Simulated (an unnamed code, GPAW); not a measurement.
# Accuracy in the optics of BaCa2As2 (model structure), part 2 of 2

How far do the settings move the optical read-outs of BaCa2As2 (model structure)? The structure is a model built here, which may or may not match a known phase. It was built so: All Mg replaced by Ca and P replaced by As in the P-3m1 structure of BaMg2P2. The cell is first relaxed with the unnamed code.

GPAW 26.7.0; DFT, LDA, plane-wave PAW (GPAW data sets), scalar-relativistic, RPA, optical limit.

So far, electronic dielectric constant ε∞, mean over x, y and z (by symmetry where fewer were run): step 5 (dielectric function, RPA) 7.22.

## (8) Scissors of 1.5 eV

The gap is opened by hand; the transitions move up and the static response falls.

This step: DFT, LDA, plane-wave PAW (GPAW data sets), scalar-relativistic, RPA, optical limit (GPAW 26.7.0).

Input file df.py:

```python
from gpaw.response.df import DielectricFunction

df = DielectricFunction('full.gpw', frequencies={'type': 'nonlinear', 'domega0': 0.03, 'omega2': 8},
                        ecut=80,
                        eta=0.1,
                        nbands=70,
                        eshift=1.5,
                        txt='df.txt')
for direction in ['x']:
    df.get_dielectric_function(xc='RPA', direction=direction, filename=f'df_{direction}.csv')
```

The run is started by

```bash
> OMP_NUM_THREADS=1 python df.py
```

Numbers of over 12 decimals in the logs are rounded to 6 here.

The program printed:

```text
Using integrator: PointIntegrator
NonLinearFrequencyDescriptor(from 0.000 to 62.066 eV, 492 points)
Nonperiodic BCs:  [False False False]
Using integrator: PointIntegrator
NonLinearFrequencyDescriptor(from 0.000 to 62.066 eV, 492 points)
Nonperiodic BCs:  [False False False]

Calculating chi0 body with:
    Ground state adapter containing:
    Number of spins: 1
    Number of kpoints: 144
    Number of irreducible kpoints: 24
    Number of completely occupied states: 20
    Number of partially occupied states: 20

    Linear response parametrization:
    q_c: [0.0, 0.0, 0.0]
[...]
Calculating chi0 optical extensions with:
    Ground state adapter containing:
    Number of spins: 1
    Number of kpoints: 144
    Number of irreducible kpoints: 24
    Number of completely occupied states: 20
    Number of partially occupied states: 20

    Linear response parametrization:
    Number of frequency points: 492
    Planewave cutoff: 80.0
    Number of bands: 70
    Number of planewaves: 251
    Broadening (eta): 0.1
Integrating chi0 head and wings.

Symmetries of q_c:
    Direct symmetries (Uq -> q): 12
    Indirect symmetries (TUq -> q): 0
In total 12 allowed symmetries.

24 groups of equivalent kpoints. 83.333333% reduction.

Integral kind: spectral function wings
```

Read-outs, printed or worked out from the files:

| Item | Value |
| --- | --- |
| electronic dielectric constant ε∞ along x | 5.520 |

The Im ε has structure finer than the step of the table below, so its rows give means over 0.5 eV, whole bins alone (the curve runs from 0 to 19.7 eV). Peaks (eV: height): base run 1.70: 3.89, 3.98: 7.05, 5.71: 8.30; scissors of 1.5 eV 3.18: 3.93, 5.47: 7.18, 7.21: 8.52.

The runs together. The Im ε by photon energy; means over each step:

```csv
photon energy (eV),base run,scissors of 1.5 eV
0.5,0.0900,0.0177
1.0,0.490,0.0391
1.5,2.68,0.0713
2.0,2.88,0.138
2.5,4.46,0.534
3.0,5.26,2.74
3.5,5.48,2.96
4.0,6.34,4.56
4.5,6.52,5.37
5.0,6.29,5.60
5.5,7.32,6.46
6.0,7.12,6.65
6.5,4.64,6.43
7.0,3.77,7.47
7.5,2.35,7.31
8.0,1.67,4.76
8.5,1.33,3.86
9.0,1.33,2.42
9.5,1.24,1.72
10.0,1.32,1.36
10.5,1.09,1.37
11.0,0.821,1.27
11.5,0.672,1.36
12.0,0.629,1.14
12.5,0.585,0.854
13.0,0.607,0.700
13.5,0.593,0.656
14.0,0.662,0.612
14.5,0.715,0.633
15.0,0.789,0.619
15.5,0.638,0.687
16.0,0.591,0.739
16.5,0.497,0.814
17.0,0.480,0.663
17.5,0.496,0.615
18.0,0.496,0.517
18.5,0.470,0.499
19.0,0.543,0.516
```

ε∞ along x goes from 7.21 to 5.52.

## (9) Long-range kernel, α = 0.35 with scissors of 0.5 eV

The long-range kernel −α/q² adds an attraction of electron and hole with one typed parameter; it suits continuum excitons, not bound series.

This step: DFT, LDA, plane-wave PAW (GPAW data sets), scalar-relativistic, linear-response TDDFT with the long-range kernel, α = 0.35, optical limit (GPAW 26.7.0).

Input file df.py:

```python
from gpaw.response.df import DielectricFunction

df = DielectricFunction('full.gpw', frequencies={'type': 'nonlinear', 'domega0': 0.03, 'omega2': 8},
                        ecut=80,
                        eta=0.1,
                        nbands=70,
                        eshift=0.5,
                        txt='df.txt')
for direction in ['x']:
    df.get_dielectric_function(xc='LR0.35', direction=direction, filename=f'df_{direction}.csv')
```

The run is started by

```bash
> OMP_NUM_THREADS=1 python df.py
```

The program printed:

```text
Using integrator: PointIntegrator
NonLinearFrequencyDescriptor(from 0.000 to 62.066 eV, 492 points)
Nonperiodic BCs:  [False False False]
Using integrator: PointIntegrator
NonLinearFrequencyDescriptor(from 0.000 to 62.066 eV, 492 points)
Nonperiodic BCs:  [False False False]

Calculating chi0 body with:
    Ground state adapter containing:
    Number of spins: 1
    Number of kpoints: 144
    Number of irreducible kpoints: 24
    Number of completely occupied states: 20
    Number of partially occupied states: 20

    Linear response parametrization:
    q_c: [0.0, 0.0, 0.0]
[...]
Calculating chi0 optical extensions with:
    Ground state adapter containing:
    Number of spins: 1
    Number of kpoints: 144
    Number of irreducible kpoints: 24
    Number of completely occupied states: 20
    Number of partially occupied states: 20

    Linear response parametrization:
    Number of frequency points: 492
    Planewave cutoff: 80.0
    Number of bands: 70
    Number of planewaves: 251
    Broadening (eta): 0.1
Integrating chi0 head and wings.

Symmetries of q_c:
    Direct symmetries (Uq -> q): 12
    Indirect symmetries (TUq -> q): 0
In total 12 allowed symmetries.

24 groups of equivalent kpoints. 83.333333% reduction.

Integral kind: spectral function wings
```

This step gave:

| Item | Value |
| --- | --- |
| electronic dielectric constant ε∞ along x | 7.507 |
| centre of weight of the strongest loss peak in the window | 13.19 eV |

The Im ε has structure finer than the step of the table below, so its rows give means over 0.5 eV, whole bins alone (the curve runs from 0 to 19.7 eV). Peaks (eV: height): base run 1.70: 3.89, 3.98: 7.05, 5.71: 8.30; long-range kernel, α = 0.35 with scissors of 0.5 eV 2.17: 5.86, 2.90: 7.25, 3.76: 7.68, 4.42: 8.56, 6.12: 8.05.

The runs together. Table of Im ε by photon energy; means over each step:

```csv
photon energy (eV),base run,"long-range kernel, α = 0.35 with scissors of 0.5 eV"
0.5,0.0900,0.0618
1.0,0.490,0.170
1.5,2.68,0.814
2.0,2.88,4.22
2.5,4.46,4.33
3.0,5.26,6.45
3.5,5.48,7.22
4.0,6.34,6.93
4.5,6.52,7.66
5.0,6.29,7.33
5.5,7.32,6.75
6.0,7.12,7.47
6.5,4.64,6.22
7.0,3.77,3.93
7.5,2.35,3.22
8.0,1.67,1.98
8.5,1.33,1.51
9.0,1.33,1.21
9.5,1.24,1.25
10.0,1.32,1.18
10.5,1.09,1.25
11.0,0.821,1.04
11.5,0.672,0.783
12.0,0.629,0.647
12.5,0.585,0.615
13.0,0.607,0.576
13.5,0.593,0.600
14.0,0.662,0.590
14.5,0.715,0.660
15.0,0.789,0.712
15.5,0.638,0.781
16.0,0.591,0.629
16.5,0.497,0.582
17.0,0.480,0.490
17.5,0.496,0.478
18.0,0.496,0.494
18.5,0.470,0.497
19.0,0.543,0.472
```

ε∞ along x goes from 7.21 to 7.51 and the centre of weight of the strongest loss peak goes from 12.6 to 13.2 eV. Kernel and scissors change together here, so their effects are mixed.

## (10) Result

Results by setting:

```csv
no.,run,electronic dielectric constant ε∞ along x
1,"dielectric function, RPA",7.213
2,fewer bands,6.989
3,ALDA kernel,7.774
4,scissors of 1.5 eV,5.520
5,"long-range kernel, α = 0.35 with scissors of 0.5 eV",7.507
```

## (11) What came out

* electronic dielectric constant ε∞, mean over x, y and z (by symmetry where fewer were run) (RPA): 7.22
* centre of weight of the strongest loss peak in the window, first axis: 12.6 eV

ε∞ moves most in “scissors of 1.5 eV, E ∥ x” (-23 %), “ALDA kernel, E ∥ x” (+8 %) and “long-range kernel, α = 0.35 with scissors of 0.5 eV, E ∥ x” (+4 %). On the mesh the gap is 1.27 eV and the least direct gap 1.31 eV. Across the runs of step 10 the electronic dielectric constant ε∞ along x runs from 5.52 (scissors of 1.5 eV) to 7.77 (ALDA kernel). In the base spectrum excitons and phonon-assisted transitions are missing; LDA gaps are as a rule too small, which pulls the onset down and ε∞ up. Long-range and bootstrap kernels model the attraction of electron and hole only roughly. Spin-orbit coupling is left out although heavy atoms are present. The curves end at 20 eV, about where the summed bands run out. In the base run the sum runs over mesh points 0.25 Å⁻¹ apart with no interpolation, so peaks are partly noise of the mesh and static values carry its error.

[Machine, clock and banner lines and Python warnings are left out of the logs.]

[Logs are printed without paths, hosts, clocks, repeated set-up lines and the standing remarks that a program may print on its own settings, such as how far it seeks lower states.]

[Hosts, paths, dates, database ids (printed as entryN), source tags and the programs' standing remarks are cut or masked in the printed files.]
